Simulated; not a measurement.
**N_F (−1) in a 72-atom cell of MgF2 (P4_2/mnm)**

Wanted: the geometry of N_F at charge −1 in MgF2 (P4_2/mnm), and the states that it brings. We take a cell of 72 host atoms with 1 F taken out and 1 N put in.

Main program and level: unnamed code; plane-wave PAW DFT, PBEsol; relaxation and single points of a defect supercell at fixed charge in a uniform background.

### 1. Starting point

The cell holds 72 atoms: 24 Mg, 47 F and 1 N. Its edges and angles: a = 9.279 Å, b = 9.279 Å, c = 9.191 Å, α = 90.0°, β = 90.0°, γ = 90.0°. It derives from MgF2 (space group P4_2/mnm). Nearest the centre at fractional (0.402, 0.598, 0.500): N28 at 0.00 Å, Mg25 at 1.99 Å, Mg62 at 2.00 Å, Mg68 at 2.00 Å, F48 at 2.58 Å, F29 at 2.82 Å, F15 at 2.82 Å, F35 at 2.82 Å. The cell carries charge −1.

Known beforehand: the electronic dielectric constant, (2.03, 2.03, 2.06), and the static one, (5.73, 5.73, 4.84), from a response run on this crystal (DFPT, PBEsol) at that run's own cell.

The cell's shortest repeat is 9.2 Å.

The total moment is held at 1 μB.

### 2. Relaxation, PBEsol

Each atom starts 0.05 Å or so off its site in a random direction: a symmetric start keeps its symmetry, and would miss off-centre moves and Jahn–Teller distortions. Forces are taken at one point at (¼, ¼, ¼). The cell holds 1 electron more than the neutral one, with a uniform background that keeps it neutral on the whole. The electron count is odd, so at least one spin is unpaired; this run locks the moment at 1 μB.

Input file qm1_M1.relax/input.yaml:

```yaml
crystal:
  lattice:
    - [9.27873723, 0.0, 0.0]
    - [0.0, 9.27873723, 0.0]
    - [0.0, 0.0, 9.19092355]
  atoms:
    - { symbol: Mg, position: [0.25, 0.25, 0.16666667] }
    - { symbol: Mg, position: [0.0, 0.0, 0.0] }
    - { symbol: F, position: [0.34826869, 0.34826869, 0.0] }
    - { symbol: F, position: [0.40173131, 0.09826869, 0.16666667] }
    - { symbol: F, position: [0.15173131, 0.15173131, 0.0] }
    - { symbol: F, position: [0.09826869, 0.40173131, 0.16666667] }
    - { symbol: Mg, position: [0.25, 0.25, 0.5] }
    - { symbol: Mg, position: [0.0, 0.0, 0.33333333] }
    - { symbol: F, position: [0.34826869, 0.34826869, 0.33333333] }
    - { symbol: F, position: [0.40173131, 0.09826869, 0.5] }
    - { symbol: F, position: [0.15173131, 0.15173131, 0.33333333] }
    - { symbol: F, position: [0.09826869, 0.40173131, 0.5] }
    - { symbol: Mg, position: [0.25, 0.25, 0.83333333] }
    - { symbol: Mg, position: [0.0, 0.0, 0.66666667] }
    - { symbol: F, position: [0.34826869, 0.34826869, 0.66666667] }
    - { symbol: F, position: [0.40173131, 0.09826869, 0.83333333] }
    - { symbol: F, position: [0.15173131, 0.15173131, 0.66666667] }
    - { symbol: F, position: [0.09826869, 0.40173131, 0.83333333] }
    - { symbol: Mg, position: [0.25, 0.75, 0.16666667] }
    - { symbol: Mg, position: [0.0, 0.5, 0.0] }
    - { symbol: F, position: [0.34826869, 0.84826869, 0.0] }
    - { symbol: F, position: [0.40173131, 0.59826869, 0.16666667] }
    - { symbol: F, position: [0.15173131, 0.65173131, 0.0] }
    - { symbol: F, position: [0.09826869, 0.90173131, 0.16666667] }
    - { symbol: Mg, position: [0.25, 0.75, 0.5] }
    - { symbol: Mg, position: [0.0, 0.5, 0.33333333] }
    - { symbol: F, position: [0.34826869, 0.84826869, 0.33333333] }
    - { symbol: "N", position: [0.40173131, 0.59826869, 0.5] }
    - { symbol: F, position: [0.15173131, 0.65173131, 0.33333333] }
    - { symbol: F, position: [0.09826869, 0.90173131, 0.5] }
    - { symbol: Mg, position: [0.25, 0.75, 0.83333333] }
    - { symbol: Mg, position: [0.0, 0.5, 0.66666667] }
    - { symbol: F, position: [0.34826869, 0.84826869, 0.66666667] }
    - { symbol: F, position: [0.40173131, 0.59826869, 0.83333333] }
    - { symbol: F, position: [0.15173131, 0.65173131, 0.66666667] }
    - { symbol: F, position: [0.09826869, 0.90173131, 0.83333333] }
    - { symbol: Mg, position: [0.75, 0.25, 0.16666667] }
    - { symbol: Mg, position: [0.5, 0.0, 0.0] }
    - { symbol: F, position: [0.84826869, 0.34826869, 0.0] }
    - { symbol: F, position: [0.90173131, 0.09826869, 0.16666667] }
    - { symbol: F, position: [0.65173131, 0.15173131, 0.0] }
    - { symbol: F, position: [0.59826869, 0.40173131, 0.16666667] }
    - { symbol: Mg, position: [0.75, 0.25, 0.5] }
    - { symbol: Mg, position: [0.5, 0.0, 0.33333333] }
    - { symbol: F, position: [0.84826869, 0.34826869, 0.33333333] }
    - { symbol: F, position: [0.90173131, 0.09826869, 0.5] }
    - { symbol: F, position: [0.65173131, 0.15173131, 0.33333333] }
    - { symbol: F, position: [0.59826869, 0.40173131, 0.5] }
    - { symbol: Mg, position: [0.75, 0.25, 0.83333333] }
    - { symbol: Mg, position: [0.5, 0.0, 0.66666667] }
    - { symbol: F, position: [0.84826869, 0.34826869, 0.66666667] }
    - { symbol: F, position: [0.90173131, 0.09826869, 0.83333333] }
    - { symbol: F, position: [0.65173131, 0.15173131, 0.66666667] }
    - { symbol: F, position: [0.59826869, 0.40173131, 0.83333333] }
    - { symbol: Mg, position: [0.75, 0.75, 0.16666667] }
    - { symbol: Mg, position: [0.5, 0.5, 0.0] }
    - { symbol: F, position: [0.84826869, 0.84826869, 0.0] }
    - { symbol: F, position: [0.90173131, 0.59826869, 0.16666667] }
    - { symbol: F, position: [0.65173131, 0.65173131, 0.0] }
    - { symbol: F, position: [0.59826869, 0.90173131, 0.16666667] }
    - { symbol: Mg, position: [0.75, 0.75, 0.5] }
    - { symbol: Mg, position: [0.5, 0.5, 0.33333333] }
    - { symbol: F, position: [0.84826869, 0.84826869, 0.33333333] }
    - { symbol: F, position: [0.90173131, 0.59826869, 0.5] }
    - { symbol: F, position: [0.65173131, 0.65173131, 0.33333333] }
    - { symbol: F, position: [0.59826869, 0.90173131, 0.5] }
    - { symbol: Mg, position: [0.75, 0.75, 0.83333333] }
    - { symbol: Mg, position: [0.5, 0.5, 0.66666667] }
    - { symbol: F, position: [0.84826869, 0.84826869, 0.66666667] }
    - { symbol: F, position: [0.90173131, 0.59826869, 0.83333333] }
    - { symbol: F, position: [0.65173131, 0.65173131, 0.66666667] }
    - { symbol: F, position: [0.59826869, 0.90173131, 0.83333333] }
  host:
    repeats: [2, 2, 3]
    atoms:
      - { symbol: Mg, position: [0.5, 0.5, 0.5] }
      - { symbol: Mg, position: [0.0, 0.0, 0.0] }
      - { symbol: F, position: [0.69653738, 0.69653738, 0.0] }
      - { symbol: F, position: [0.80346262, 0.19653738, 0.5] }
      - { symbol: F, position: [0.30346262, 0.30346262, 0.0] }
      - { symbol: F, position: [0.19653738, 0.80346262, 0.5] }
total_charge: -1
basis:
  ecutwfc: 420
  xc_grid: 2
hamiltonian:
  xc: pbesol
  pseudopotentials: { kind: paw, paw: { folder: soft_1 }, xc_functional: pbe }
kpoints:
  mp_grid: { grid: [1, 1, 1], shift: [0.25, 0.25, 0.25] }
magnetization:
  spin_polarized: true
  initial_magnetization: 1
  spin_locking: { lock_magnetization: hard }
scf:
  occupations: { method: fixed }
  max_iter: 60
output:
  forces: true
  charged_corrections:
    epsilon: [2.03, 2.03, 2.06]
    static_epsilon: [5.73, 5.73, 4.84]
    defect_position: [0.401731, 0.598269, 0.5]
relax:
  f_tol: 0.02
  max_steps: 80
  random_displacement: { amplitude: 0.05, seed: 4773 }
checkpoint:
  write: "../qm1_M1.relax.run"
  compress: false
  write_wavefunctions: true
  write_every: 100000
```

The run is started by

```console
> dft run input.yaml --threads 4 --pin off --max-ram 15073MiB --backend cpu --events-out ev --progress --plain --runs-dir out
```

Numbers of over 12 decimals in the logs are rounded to 6 here.

Output:

```text
[... repeated set-up lines and file paths are left out, and long positions are rounded to six places ...]
Engine: dft, aarch64-unknown-linux-gnu
Pseudopotentials: kind: paw
Pseudopotential: Mg, paw, valence charge 10, recommended cutoff 420 eV (normal), soft_1/Mg.paw
Pseudopotential: F, paw, valence charge 7, recommended cutoff 420 eV (normal), soft_1/F.paw
Pseudopotential: N, paw, valence charge 5, recommended cutoff 420 eV (normal), soft_1/N.paw
Functional definition: PBEsol
  exchange = pbesol_x
  correlation = pbesol_c
Crystal: 72 atoms, lattice volume = 791.292 Å³
Basis set: ecut = 420 eV, 15483 PW (Γ), exchange–correlation on 128×128×128 points (8 copies of the dense FFT grid, shifted against one another)
Bands: 360, of which v1, the nominal top of the filled ones, is band 288 counted from 1 (287 counted from 0)
Symmetry: 1 space group operations
k-points: 1
Non-local potential: Mg, projectors of the file, l = 0: 3, l = 1: 2, l = 2: 1
Non-local potential: F, projectors of the file, l = 0: 2, l = 1: 2, l = 2: 1
Non-local potential: N, projectors of the file, l = 0: 2, l = 1: 2, l = 2: 1
PAW form: soft (Blöchl's): semilocal exchange-correlation on the pseudo side does not see the compensation charge
PAW frozen core: Mg, regenerated for the run's functional, and the local potential with it (the file was generated under x = pbe(κ = 0.804, μ = 0.219515), c = pbe(β = 0.066725))
PAW frozen core: F, regenerated for the run's functional, and the local potential with it (the file was generated under x = pbe(κ = 0.804, μ = 0.219515), c = pbe(β = 0.066725))
PAW frozen core: N, regenerated for the run's functional, and the local potential with it (the file was generated under x = pbe(κ = 0.804, μ = 0.219515), c = pbe(β = 0.066725))
PAW one-centre angular grid: Mg, 110 points (default); XC on 64 Gauss nodes
PAW one-centre angular grid: F, 110 points (default); XC on 64 Gauss nodes
PAW one-centre angular grid: N, 110 points (default); XC on 64 Gauss nodes
Initial density: superposition of atomic densities (chi_scale 0.1, normalization cell, long waves kept (reshape's long-wave potential 0.41 eV rms))
Starting moments: Σ|m| = 1 μB on 72 of 72 sites
Initial wavefunctions: pseudopotential atomic-orbital guess
Functional: x = pbesol(κ = 0.804, μ = 0.123457), c = pbesol(β = 0.046)
SCF iter   1: F=—  HF=-84031.714300 eV  |F-HF|=—  |Δ(HF+E_count)|=         —  Δρ=6.78e-2 (↑6.39e-2 ↓6.78e-2)  dr2=1.31e2  dr2_m=3.59e-1  M=1.000 μB ∫|m|=1.057 μB  β_m=0.30  ethr=3.10e-3  ⟨swp⟩=5.0  Hψ=2130  notcnv=0  defer=138
preconditioner: auto → Resta (q_TF=auto, 2.587 Å⁻¹)  ε∞=3.0  [insulator: Δε(μ)=0.170 eV  Ē_g=18.121 eV  n_scr=250 (ndim 8)  ℏωp=25.8 eV  f_vac=0.002  ε∞_Penn≈3.0]
spin=Collinear: Resta preconditioning applied to the charge; magnetization (m = ρ↑ − ρ↓) channel mixes plain (no charge-response kernel on spin).
SCF iter   2: F=—  HF=-84004.717514 eV  |F-HF|=—  |Δ(HF+E_count)|=    2.70e1  Δρ=3.67e-2 (↑3.40e-2 ↓3.67e-2)  dr2=3.19e1  dr2_m=6.61e-1  M=1.000 μB ∫|m|=1.136 μB  β_m=0.40  ethr=3.10e-3  ⟨swp⟩=3.0  Hψ=1307  notcnv=0  defer=136
SCF iter   3: F=—  HF=-83997.511305 eV  |F-HF|=—  |Δ(HF+E_count)|=    7.21e0  Δρ=1.69e-2 (↑1.61e-2 ↓1.69e-2)  dr2=9.21e0  dr2_m=1.43e-1  M=1.000 μB ∫|m|=1.081 μB  β_m=0.54  ethr=3.10e-3  ⟨swp⟩=2.0  Hψ=1304  notcnv=0  defer=136
SCF iter   4: F=—  HF=-83995.258200 eV  |F-HF|=—  |Δ(HF+E_count)|=    2.25e0  Δρ=4.59e-3 (↑4.57e-3 ↓4.59e-3)  dr2=8.18e-1  dr2_m=1.24e-3  M=1.000 μB ∫|m|=1.072 μB  β_m=0.58  ethr=1.60e-3  ⟨swp⟩=2.0  Hψ=1178  notcnv=0  defer=136
SCF iter   5: F=—  HF=-83995.082605 eV  |F-HF|=—  |Δ(HF+E_count)|=   1.76e-1  Δρ=2.18e-3 (↑1.87e-3 ↓2.18e-3)  dr2=9.65e-2  dr2_m=2.51e-3  M=1.000 μB ∫|m|=1.077 μB  β_m=0.70  ethr=1.42e-4  ⟨swp⟩=2.5  Hψ=1303  notcnv=0  defer=140
SCF iter   6: F=—  HF=-83995.099230 eV  |F-HF|=—  |Δ(HF+E_count)|=   1.66e-2  Δρ=6.33e-4 (↑5.78e-4 ↓6.33e-4)  dr2=9.97e-3  dr2_m=1.88e-4  M=1.000 μB ∫|m|=1.073 μB  β_m=0.76  ethr=1.68e-5  ⟨swp⟩=2.5  Hψ=996  notcnv=0  defer=141
SCF iter   7: F=—  HF=-83995.105226 eV  |F-HF|=—  |Δ(HF+E_count)|=   6.00e-3  Δρ=3.68e-4 (↑3.49e-4 ↓3.68e-4)  dr2=2.44e-3  dr2_m=1.05e-4  M=1.000 μB ∫|m|=1.072 μB  β_m=0.71  ethr=1.73e-6  ⟨swp⟩=2.5  Hψ=989  notcnv=0  defer=141
SCF iter   8: F=—  HF=-83995.105616 eV  |F-HF|=—  |Δ(HF+E_count)|=   3.91e-4  Δρ=6.87e-5 (↑5.58e-5 ↓6.87e-5)  dr2=9.81e-5  dr2_m=7.47e-6  M=1.000 μB ∫|m|=1.071 μB  β_m=0.86  ethr=4.25e-7  ⟨swp⟩=2.0  Hψ=1009  notcnv=0  defer=141
SCF iter   9: F=—  HF=-83995.105723 eV  |F-HF|=—  |Δ(HF+E_count)|=   1.06e-4  Δρ=2.36e-5 (↑2.13e-5 ↓2.36e-5)  dr2=9.44e-6  dr2_m=1.19e-7  M=1.000 μB ∫|m|=1.070 μB  β_m=0.83  ethr=1.74e-9  ⟨swp⟩=3.0  Hψ=2391  notcnv=0
SCF iter  10: F=-83995.105723 eV  HF=-83995.105724 eV  |F-HF|=1.03e-6  |Δ(HF+E_count)|=   1.45e-6  Δρ=1.03e-5 (↑1.01e-5 ↓1.03e-5)  dr2=1.93e-6  dr2_m=1.66e-8  M=1.000 μB ∫|m|=1.070 μB  ethr=1.64e-9  ⟨swp⟩=2.0  Hψ=1937  notcnv=0
SCF 1 converged in 10 iterations: F = -83995.105723 eV  dr2 = 1.93e-6
  greatest PAW one-centre occupation: 1.000 electrons in one spin orbital (limit 2), on the Mg atom at site 67 (counted from 0), in its partial waves of l = 0
relax step   1: F+E_penalty+E_count = -83995.10572323 eV  Δ(F+E_penalty+E_count) = +0.000e0 eV  max|allowed force component| = 1.926e0 eV/Å  Δτ_max = 0.0000 Å  (10 SCF iters, dr2 threshold 1.00e-5 eV, accepted)
[... the SCF cycles and remarks between the steps are left out from here to the last step ...]
relax step   2: F+E_penalty+E_count = -83996.19143148 eV  Δ(F+E_penalty+E_count) = -1.086e0 eV  max|allowed force component| = 1.099e0 eV/Å  Δτ_max = 0.1188 Å  (6 SCF iters, dr2 threshold 1.00e-4 eV, accepted)
relax step   3: F+E_penalty+E_count = -83996.81589127 eV  Δ(F+E_penalty+E_count) = -6.245e-1 eV  max|allowed force component| = 2.610e-1 eV/Å  Δτ_max = 0.0909 Å  (6 SCF iters, dr2 threshold 7.55e-5 eV, accepted)
relax step   4: F+E_penalty+E_count = -83996.82189427 eV  Δ(F+E_penalty+E_count) = -6.003e-3 eV  max|allowed force component| = 3.121e-2 eV/Å  Δτ_max = 0.0239 Å  (5 SCF iters, dr2 threshold 4.26e-6 eV, accepted)
SCF iter   1: F=—  HF=-83996.820323 eV  |F-HF|=—  |Δ(HF+E_count)|=         —  Δρ=2.01e-4 (↑1.45e-4 ↓2.01e-4)  dr2=3.24e-4  dr2_m=4.64e-5  M=1.000 μB ∫|m|=1.064 μB  β_m=0.30  ethr=3.84e-7  ⟨swp⟩=5.0  Hψ=1389  notcnv=0  defer=141
SCF iter   2: F=—  HF=-83996.820300 eV  |F-HF|=—  |Δ(HF+E_count)|=   2.30e-5  Δρ=1.42e-4 (↑1.03e-4 ↓1.42e-4)  dr2=1.59e-4  dr2_m=2.44e-5  M=1.000 μB ∫|m|=1.064 μB  β_m=0.65  ethr=5.63e-8  ⟨swp⟩=2.0  Hψ=1163  notcnv=0  defer=136
SCF iter   3: F=—  HF=-83996.820322 eV  |F-HF|=—  |Δ(HF+E_count)|=   2.17e-5  Δρ=1.21e-5 (↑9.76e-6 ↓1.21e-5)  dr2=1.89e-6  dr2_m=2.12e-7  M=1.000 μB ∫|m|=1.064 μB  β_m=0.70  ethr=2.76e-8  ⟨swp⟩=2.0  Hψ=1118  notcnv=0  defer=136
SCF iter   4: F=—  HF=-83996.822155 eV  |F-HF|=—  |Δ(HF+E_count)|=   1.83e-3  Δρ=4.88e-6 (↑4.62e-6 ↓4.88e-6)  dr2=3.94e-7  dr2_m=2.56e-8  M=1.000 μB ∫|m|=1.064 μB  β_m=0.69  ethr=3.29e-10  ⟨swp⟩=2.5  Hψ=1114  notcnv=0  defer=136
iter 5 did not close the SCF: its close was put off for a magnetic moment that had not settled (scf_convergence_deferred on its scf_iter line)
SCF iter   5: F=-83996.822155 eV  HF=-83996.822155 eV  |F-HF|=2.55e-9  |Δ(HF+E_count)|=   3.99e-9  Δρ=1.20e-6 (↑1.12e-6 ↓1.20e-6)  dr2=2.26e-8  dr2_m=2.81e-9  M=1.000 μB ∫|m|=1.064 μB  β_m=0.79  ethr=1.74e-11  ⟨swp⟩=4.0  Hψ=2124  notcnv=0
SCF iter   6: F=-83996.822155 eV  HF=-83996.822155 eV  |F-HF|=1.56e-9  |Δ(HF+E_count)|=   8.92e-9  Δρ=5.07e-7 (↑4.56e-7 ↓5.07e-7)  dr2=4.24e-9  dr2_m=2.34e-10  M=1.000 μB ∫|m|=1.064 μB  ethr=3.93e-12  ⟨swp⟩=2.0  Hψ=1843  notcnv=0
SCF 5 converged in 6 iterations: F = -83996.822155 eV  dr2 = 4.24e-9
relax step   5: F+E_penalty+E_count = -83996.82215466 eV  Δ(F+E_penalty+E_count) = -2.604e-4 eV  max|allowed force component| = 4.487e-3 eV/Å  Δτ_max = 0.0038 Å  (6 SCF iters, accepted)
NSCF: frozen V_eff on 1 k-points
the band table was solved once a step of the walk had ended and its energy, with any forces and stress, was formed, with the checks that follow a solve (3037 applications of the Hamiltonian). They found nothing against the state; [...]
SCF converged after 6 iterations
Stability checked in part: among states of this total moment the steps that led to this state did not find it unstable. No probe was made; neither looks for a lower state of another moment (fixed_total_moment; see scf.lower_state_search)
Magnetization: 1.0000 μB (288.0000 up, 287.0000 down)
Absolute magnetization: 1.0648 μB (∫|ρ↑−ρ↓|, with the PAW one-centre terms)
Spin contamination: 0.0030 ħ² per cell (⟨S²⟩ above its minimum at these occupations)
Per-site moments (μB) at R_I (Å): [(8.895912971320579e-5, 0.807809), (-1.7240912398556011e-6, 0.815381), (9.240709135951328e-6, 0.823350), [... 69 left out ...]
Free energy (F): -83996.822155 eV
Harris-Foulkes:  -83996.822155 eV  (|F-HF|=1.56e-9)
Internal energy: -83996.822155 eV  (E = F + TS)
E sigma→0 (E₀):  -83996.822155 eV
Fermi energy:    6.614709 (↑ 6.152722, ↓ 6.614709) eV
--- Per-component energies (eV) ---
  E_band       = -9850.239495
  E_kinetic    = 11189.717355
  E_local      = -66045.138129  (includes V_loc(G=0)·N_el)
  E_nonlocal   = 8839.541639
  E_hartree    = 23086.361727
  E_xc         = -4298.619558
  E_vxc        = -5551.438900  (∫ρ·V_xc dr)
  E_paw        = -16398.483221  (= ΣΔE_a)
  E_vpaw       = -4455.672483  (= ΣTr[D̂ρ^β])
  E_aug_tail   = 0.030512  (compensation charges beyond the density's cutoff)
  E_ewald      = -40373.668079
  E_core_change = 3.435600  (= ΣΔE_core)
  E_smearing   = -0.000000  (= −TS)
  E_closure    = 0.000000  (closes the sum)
  E_deformation_potential = -12.856838  (in the stress; not in F)
  Σ components = -83996.822155   (vs F -83996.822155, Δ=0.00e0)
--- Forces (eV/Å), atoms counted from 1 ---
  atom   1  Mg    -0.00135544    -0.00072868     0.00039232
  atom   2  Mg     0.00006416     0.00016687     0.00014818
  [... 12 atoms left out ...]
  atom  15  F      0.00018794     0.00041044     0.00036528
  [... 9 atoms left out ...]
  atom  25  Mg     0.00448735    -0.00447932    -0.00016185
  [... 2 atoms left out ...]
  atom  28  N     -0.00255237     0.00256311    -0.00017672
  atom  29  F     -0.00036490    -0.00032366    -0.00051857
  [... 3 atoms left out ...]
  atom  33  F      0.00070658    -0.00027935     0.00039971
  [... 1 atom left out ...]
  atom  35  F      0.00009551    -0.00048213     0.00035869
  [... 12 atoms left out ...]
  atom  48  F     -0.00102972     0.00075131     0.00008273
  [... 13 atoms left out ...]
  atom  62  Mg    -0.00064444     0.00037270    -0.00358366
  [... 5 atoms left out ...]
  atom  68  Mg    -0.00108186     0.00112595     0.00341762
  [... 2 atoms left out ...]
  atom  71  F     -0.00061588     0.00017259     0.00003874
  [... 1 atom left out ...]
  max |Σ_I F_I| component: 1.12e-5 eV/Å
--- Charged-cell corrections in eV (Makov–Payne, q = -1.000 e, ε = [5.730, 5.730, 4.840]) ---
  F (periodic)     = -83996.822155  (uncorrected; the corrections below are reported, never added to it)
  E_corr1          = +0.406973  (monopole, q²α_M/2ε̄L, of the cell on which ε is isotropic)
  F Makov-Payne    = -83996.415182  (F + E_corr1; no measured alignment; for a localised charge, not one spread in a band: unchecked)
  no potential alignment in this run, which stands beside a crystal: run the host's input off dft write-host-input, and read the two finished runs by dft place-levels (neither reads a slab, a wire or a sheet, whose cell leaves a vacuum)
--- Band table (eV) ---
  k-point 0 ↑: bands = ["-68.4172", "-68.4161", "-68.3962", "-68.3960", [... 352 left out ...] "17.7811", "17.8138", "17.8618", "17.9113"]
  k-point 0 ↓: bands = ["-68.4172", "-68.4161", "-68.3962", "-68.3960", [... 352 left out ...] "17.7993", "17.8416", "17.8700", "17.9318"]
--- Relaxed structure (5 steps of the walk, 5 accepted, 0 SCFs on fresh bases) ---
  F+E_penalty+E_count = -83996.82215466 eV   max|allowed force component| = 4.487e-3 eV/Å
  atoms:
    - { symbol: Mg, position: [0.250749, 0.249161, 0.166499] }
    - { symbol: Mg, position: [-0.000514, 0.000860, 7.768897823932217e-5] }
    [... 12 atoms left out ...]
    - { symbol: F, position: [0.350801, 0.341378, 0.670753] }
    [... 9 atoms left out ...]
    - { symbol: Mg, position: [0.248774, 0.751601, 0.500076] }
    [... 2 atoms left out ...]
    - { symbol: N, position: [0.397891, 0.602523, 0.500105] }
    - { symbol: F, position: [0.137586, 0.661114, 0.327280] }
    [... 3 atoms left out ...]
    - { symbol: F, position: [0.339192, 0.862831, 0.672892] }
    [... 1 atom left out ...]
    - { symbol: F, position: [0.137579, 0.661117, 0.672864] }
    [... 12 atoms left out ...]
    - { symbol: F, position: [0.607564, 0.392785, 0.500075] }
    [... 13 atoms left out ...]
    - { symbol: Mg, position: [0.497506, 0.502801, 0.337544] }
    [... 5 atoms left out ...]
    - { symbol: Mg, position: [0.497569, 0.502818, 0.662634] }
    [... 2 atoms left out ...]
    - { symbol: F, position: [0.659056, 0.649483, 0.670797] }
    [... 1 atom left out ...]
```

It took 2.4 min on 4 threads of Arm Neoverse V1, shared host; peak memory 3.2 GiB; 9.2 min of CPU time.

The steps of the relaxation:

| step | energy less that of the first step (eV) | largest force component (eV/Å) |
| --- | --- | --- |
| 1 | 0.0000 | 1.9255 |
| 2 | -1.0857 | 1.0988 |
| 3 | -1.7102 | 0.2610 |
| 4 | -1.7162 | 0.0312 |
| 5 | -1.7164 | 0.0045 |

The atoms that moved most (Å, from the sites as typed, ahead of the random displacement, the mean shift of all atoms taken out):

| atom | dx | dy | dz | length |
| --- | --- | --- | --- | --- |
| F33 | -0.085 | 0.133 | 0.056 | 0.167 |
| F27 | -0.085 | 0.132 | -0.056 | 0.167 |
| F35 | -0.132 | 0.085 | 0.056 | 0.167 |
| F29 | -0.132 | 0.085 | -0.056 | 0.167 |
| F48 | 0.085 | -0.085 | 0.000 | 0.121 |
| F71 | 0.067 | -0.023 | 0.037 | 0.080 |
| F9 | 0.023 | -0.067 | -0.037 | 0.080 |
| F65 | 0.066 | -0.023 | -0.037 | 0.080 |

The largest force component ends at 0.0045 eV/Å, within the tolerance of 0.02 eV/Å. The energy fell by 1.72 eV, counted from the randomly displaced start.

Neighbours of N28 at the end:

| atom | distance (Å) |
| --- | --- |
| Mg25 | 1.956 |
| Mg68 | 1.986 |
| Mg62 | 1.986 |
| F48 | 2.752 |
| F65 | 2.919 |
| F15 | 2.919 |
| F71 | 2.919 |
| F9 | 2.920 |
| F35 | 2.941 |
| F27 | 2.941 |
| F29 | 2.941 |
| F33 | 2.942 |

(Part 1 of 2 ends here.)

[Logs are printed without paths, hosts, clocks, repeated set-up lines and the standing remarks that a program may print on its own settings, such as how far it seeks lower states.]

[Hosts, paths, dates, database ids (printed as entryN), source tags and the programs' standing remarks are cut or masked in the printed files.]

[A defect's name tells the site on which it was built; relaxed atoms can leave that site.]

[For some hosts the program warned that the k-mesh of the response run may be too coarse for force constants and the static dielectric constant; such warnings are not shown here.]
